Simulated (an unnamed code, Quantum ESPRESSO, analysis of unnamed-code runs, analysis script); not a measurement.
# Where H_i puts its levels in BN (P6_3mc) (Quantum ESPRESSO)

At which Fermi levels does H_i in BN (P6_3mc) change its charge? Model: a cell of 128 host atoms with 1 H put in.

Program: Quantum ESPRESSO 7.5. Level of theory: Quantum ESPRESSO plane-wave DFT, LDA, GBRV 1.5 LDA potentials. Results are calculated unless marked as measured.

## (1) Starting point

The cell holds 129 atoms: 64 B, 64 N and 1 H. Cell: a = 12.088 Å, b = 12.088 Å, c = 9.757 Å, α = 126.2°, β = 126.2°, γ = 92.6°. It derives from BN (space group P6_3mc). Nearest the centre at fractional (0.047, 0.047, 0.000): H129 at 0.00 Å, N9 at 1.65 Å, B67 at 1.65 Å, N11 at 1.65 Å, B1 at 1.65 Å, N58 at 1.65 Å, B116 at 1.65 Å, N46 at 1.96 Å.

Screening for the image-charge correction: ε∞ = (4.57, 4.57, 4.73), ε0 = (6.55, 6.55, 7.07), computed on the host (DFPT, PBEsol, on the LDA cell (unnamed code)), and a cell off the functional's own equilibrium shifts the ionic part.

The cell's shortest repeat is 9.8 Å.

## (2) Quantum ESPRESSO: the charge states

Each charge needs its own total energy at its own relaxed structure. Quantum ESPRESSO starts from the structures that the unnamed code relaxed in the same cell. A uniform background keeps charged cells neutral.

Method: Quantum ESPRESSO plane-wave DFT, LDA, GBRV 1.5 LDA potentials. One state in full; the table below says how the others differ.

The input, pw.in:

```
&CONTROL
  calculation = 'relax'
  prefix = 'pwscf'
  outdir = './tmp'
  pseudo_dir = './pseudo'
  tprnfor = .true.
  disk_io = 'low'
  nstep = 70
  forc_conv_thr = 0.00078
  etot_conv_thr = 0.0001
/
&SYSTEM
  ibrav = 0
  nat = 129
  ntyp = 3
  ecutwfc = 40
  ecutrho = 324
  nbnd = 261
  occupations = 'fixed'
  tot_charge = -1
  nosym = .true.
/
&ELECTRONS
  conv_thr = 1d-07
  electron_maxstep = 100
  mixing_beta = 0.5
/
&IONS
  ion_dynamics = 'bfgs'
/
ATOMIC_SPECIES
B     10.8100 b_lda_v1.4.uspp.F.UPF
N     14.0070 n_lda_v1.2.uspp.F.UPF
H      1.0080 h_lda_v1.4.uspp.F.UPF
CELL_PARAMETERS bohr
 -14.3046198032    8.2587760940   15.7798117968
  14.3046198032   -8.2587760940   15.7798117968
   4.7682066012    8.2587760940  -15.7798117968
ATOMIC_POSITIONS bohr
B     -0.0044453374    2.0600760740    0.2570924118
B      2.3859924057   -1.3762683251    7.9028131380
[... 2 atom lines left out ...]
B     -2.3955500623    1.3839897951    4.0010740109
B      2.3962673957    1.3842320639    3.9964150294
[... 2 atom lines left out ...]
N      2.4302936675   -1.3975973176    2.9984270551
[... 1 atom line left out ...]
N     -0.0033898545    2.7982397403    3.0802837362
[... 1 atom line left out ...]
N      2.5078143325    1.3702069484   -1.0758352812
[... 44 atom lines left out ...]
N     16.6368256672   -1.3970535578    3.0022980228
[... 8 atom lines left out ...]
B    -11.9356187411    6.9038700155   15.7790455798
[... 19 atom lines left out ...]
B     -9.5360456684   13.7584082340    3.9575797338
[... 28 atom lines left out ...]
B      2.4055189842    6.9108933493   15.7874203560
[... 11 atom lines left out ...]
N      4.7705237320    5.4367264340   14.7254974014
H     -0.0080856161    0.0222923919    1.1130221046
K_POINTS crystal
1
0.25 0.25 0.25 1.0
```

The input, pp_potential.in:

```
&INPUTPP
  prefix = 'pwscf'
  outdir = './tmp'
  filplot = 'potential.dat'
  plot_num = 11
/
&PLOT
  nfile = 1
  filepp(1) = 'potential.dat'
  iflag = 3
  output_format = 6
  fileout = 'potential.cube'
/
```

On the command line:

```
$ OMP_NUM_THREADS=1 mpirun -n 2 pw.x -in pw.in > pw.out
$ OMP_NUM_THREADS=1 mpirun -n 2 pp.x -in pp_potential.in > pp_potential.out
```

What it wrote:

```text
[shortened: banners, details of potentials and solvers, and blank lines are left out]
     bravais-lattice index     =            0
     lattice parameter (alat)  =      22.8436  a.u.
     unit-cell volume          =    4971.2152 (a.u.)^3
     number of atoms/cell      =          129
     number of atomic types    =            3
     number of electrons       =       514.00
     number of Kohn-Sham states=          261
     kinetic-energy cutoff     =      40.0000  Ry
     charge density cutoff     =     324.0000  Ry
     scf convergence threshold =      1.0E-07
     mixing beta               =       0.5000
     number of iterations used =            8  plain     mixing
     energy convergence thresh.=      1.0E-04
     force convergence thresh. =      7.8E-04
     Exchange-correlation=  SLA  PZ   NOGX NOGC
                           (   1   1   0   0   0   0   0)
     nstep                     =           70
     crystal axes: (cart. coord. in units of alat)
               a(1) = (  -0.626197   0.361535   0.690775 )
               a(2) = (   0.626197  -0.361535   0.690775 )
               a(3) = (   0.208732   0.361535  -0.690775 )
     PseudoPot. # 1 for B  read from file:
     b_lda_v1.4.uspp.F.UPF
     Pseudo is Ultrasoft + core correction, Zval =  3.0
     PseudoPot. # 2 for N  read from file:
     n_lda_v1.2.uspp.F.UPF
     Pseudo is Ultrasoft + core correction, Zval =  5.0
     PseudoPot. # 3 for H  read from file:
     h_lda_v1.4.uspp.F.UPF
     Pseudo is Ultrasoft, Zval =  1.0
     atomic species   valence    mass     pseudopotential
     B                 3.00    10.81000     B ( 1.00)
     N                 5.00    14.00700     N ( 1.00)
[...]
k = 0.5989 1.0372 0.3619 ( 21226 PWs)   bands (ev):
    -8.6808  -8.5971  -7.9816  -7.9589  -7.9260  -7.8047  -7.2448  -7.1967
[...]
highest occupied, lowest unoccupied level (ev):    13.2087   17.1360
!    total energy              =   -1711.21276474 Ry
     estimated scf accuracy    <       0.00000003 Ry
[...]
convergence has been achieved in  11 iterations
     Forces acting on atoms (cartesian axes, Ry/au):
     atom    1 type  1   force =     0.00016243    0.00370956   -0.00128382
[...]
Total force =     0.006394     Total SCF correction =     0.000279
[...]
number of scf cycles    =   1
     number of bfgs steps    =   0
     energy             new  =   -1711.2127647394 Ry
     new trust radius        =       0.0039287940 bohr
[...]
ATOMIC_POSITIONS (bohr)
B               -0.0042829079        2.0637856368        0.2558085960
[...]
Self-consistent Calculation
[...]
k = 0.5989 1.0372 0.3619 ( 21226 PWs)   bands (ev):
    -8.6807  -8.5971  -7.9814  -7.9590  -7.9258  -7.8044  -7.2443  -7.1967
[...]
highest occupied, lowest unoccupied level (ev):    13.2308   17.1345
!    total energy              =   -1711.21279329 Ry
[...]
convergence has been achieved in   5 iterations
     Forces acting on atoms (cartesian axes, Ry/au):
     atom    1 type  1   force =     0.00003348    0.00038186   -0.00017449
[...]
Total force =     0.001539     Total SCF correction =     0.000043
[...]
bfgs converged in   3 scf cycles and   2 bfgs steps
[...]
End of BFGS Geometry Optimization
     Final energy             =   -1711.2127932931 Ry
[...]
ATOMIC_POSITIONS (bohr)
B               -0.0042336494        2.0653525764        0.2554100869
[...]
JOB DONE.
```

Run time: 9.9 min. Hardware: 2 MPI ranks of Arm Neoverse V1, shared host; peak memory 1.6 GiB.

The runs, on 2 MPI ranks of Arm Neoverse V1, shared host:

```csv
charge,moment held (μB),k-points,occupations,outcome,force calls,largest force component (eV/Å),time
−1,no spin,"one point at (¼, ¼, ¼)",fixed,converged,3,0.017,9.9 min
0,1,"one point at (¼, ¼, ¼)",fixed,converged,1,0.018,12 min
+1,no spin,"one point at (¼, ¼, ¼)",fixed,converged,13,0.011,40 min
```

## (3) Corrections and levels

A charged cell interacts with its periodic copies and the background. The energy of a point charge, screened by the host's static dielectric constant, removes the leading part. The potential at far atoms (Gaussian weight of 0.7 Å), less the host's and less the model's, gives a shift, which enters times the charge.

The host is the defect-free supercell at the same k-points; band edges come from the unit cell, dense mesh. Chemical potentials: B (alpha-rhombohedral (B12)), H (H2 molecule) and N (N2 molecule), in the same program.

Quantum ESPRESSO, by state, in eV:

```csv
charge,moment (μB),"energy over the host, electrons at the valence top",point-charge term,shift at far sites,its spread,correction
−1,0,-7.943,0.342,0.056,0.055,0.286
0,1,-10.592,0.000,0.016,0.007,0.000
+1,0,-13.789,0.342,-0.028,0.037,0.314
```

Potentials at atomic sites for charge −1, some of the atoms:

```csv
atom,"distance from the model charge, at the starting site (Å)",potential less the host's (eV),point-charge model (eV)
B1,1.272,0.993,1.006
N128,2.008,0.084,0.413
B24,3.204,0.119,0.044
N16,3.231,-0.141,0.058
B19,3.923,0.407,-0.051
N57,3.936,-0.049,-0.052
N109,4.075,-0.037,-0.054
N14,4.097,-0.144,-0.070
N112,4.801,-0.047,-0.083
B38,4.807,-0.017,-0.117
B113,5.138,-0.067,-0.082
N105,5.308,-0.060,-0.103
B103,5.411,-0.104,-0.117
N47,5.971,-0.062,-0.127
N43,6.253,-0.110,-0.142
```

Levels between the charges obtained, the lowest state of each, in eV from the valence top:

```csv
level,corrected,uncorrected
(+1/0),2.883,3.197
(0/−1),2.936,2.650
```

Limit set by the element alone; other compounds of these elements are not counted. Chemical potentials from the elements' reference states: B 0.00 eV, N -3.16 eV, H 0.00 eV. Formation energy by charge state (B-rich; gap 4.99 eV):

```csv
charge,at valence top (eV),at conduction bottom (eV),correction included (eV)
+1,1.99,6.98,0.31
0,4.87,4.87,0.00
−1,7.81,2.82,0.29
```

```
Fermi level (eV)  lowest formation energy (eV)
            0.00                          1.99
            0.45                          2.44
            0.91                          2.90
            1.36                          3.35
            1.81                          3.80
            2.26                          4.25
            2.72                          4.71
            3.17                          4.63
            3.63                          4.18
            4.08                          3.73
            4.53                          3.27
            4.99                          2.82
```

Limit set by the element alone; other compounds of these elements are not counted. Chemical potentials from the elements' reference states: N 0.00 eV, B -3.16 eV, H 0.00 eV. Formation energy by charge state (N-rich; gap 4.99 eV):

```csv
charge,at valence top (eV),at conduction bottom (eV),correction included (eV)
+1,1.99,6.98,0.31
0,4.87,4.87,0.00
−1,7.81,2.82,0.29
```

```
Fermi level (eV)  lowest formation energy (eV)
            0.00                          1.99
            0.45                          2.44
            0.91                          2.90
            1.36                          3.35
            1.81                          3.80
            2.26                          4.25
            2.72                          4.71
            3.17                          4.63
            3.63                          4.18
            4.08                          3.73
            4.53                          3.27
            4.99                          2.82
```

## (4) Outcome

| Quantity | Value |
| --- | --- |
| gap of the host | 4.99 eV |
| level (plus 1/0) | 2.88 eV above the valence top |
| level (0/minus 1) | 2.94 eV above the valence top |
| formation energy at charge plus 1, Fermi level at the valence top, the exchanged atoms from their elements | 1.99 eV |
| formation energy at charge 0, Fermi level at the valence top, the exchanged atoms from their elements | 4.87 eV |
| formation energy at charge minus 1, Fermi level at the valence top, the exchanged atoms from their elements | 7.81 eV |

With Quantum ESPRESSO, H_i has (+1/0) at 2.88 and (0/−1) at 2.94 eV above the valence top, in a gap of 4.99 eV (charges −1 to +1 were run). The largest correction, 0.314 eV at charge +1, is 0.342 eV from the point charge and -0.028 eV from the shift. The largest move off an ideal site is 0.2 Å at charge 0 and 0.9 Å at +1; each charge was relaxed from one start, so a lower structure may have been missed. The added atom ends up to 0.9 Å from its starting site, where the model charge stands; other sites weren't tried, so a charge may sit in a place that isn't its lowest. The foreign element is taken from its own standard phase; compounds that it forms with the host's elements would lower its chemical potential, for oxides and fluorides by several eV, and raise these energies as much. The elemental reference is the H2 molecule, taken at 0 K, with no correction of the binding and no zero-point energy. Limits: one k-point off the zone centre stands for the whole zone; LDA makes the gap too small and tends to spread out bound carriers.

[Logs are printed without paths, hosts, clocks, repeated set-up lines and the standing remarks that a program may print on its own settings, such as how far it seeks lower states.]

[Hosts, paths, dates, database ids (printed as entryN), source tags and the programs' standing remarks are cut or masked in the printed files.]

[Where a table of states has a column of steps, it counts the stored structures, which are thinned; the runs took as many ionic steps or more.]

[For some hosts the program warned that the k-mesh of the response run may be too coarse for force constants and the static dielectric constant; such warnings are not shown here.]
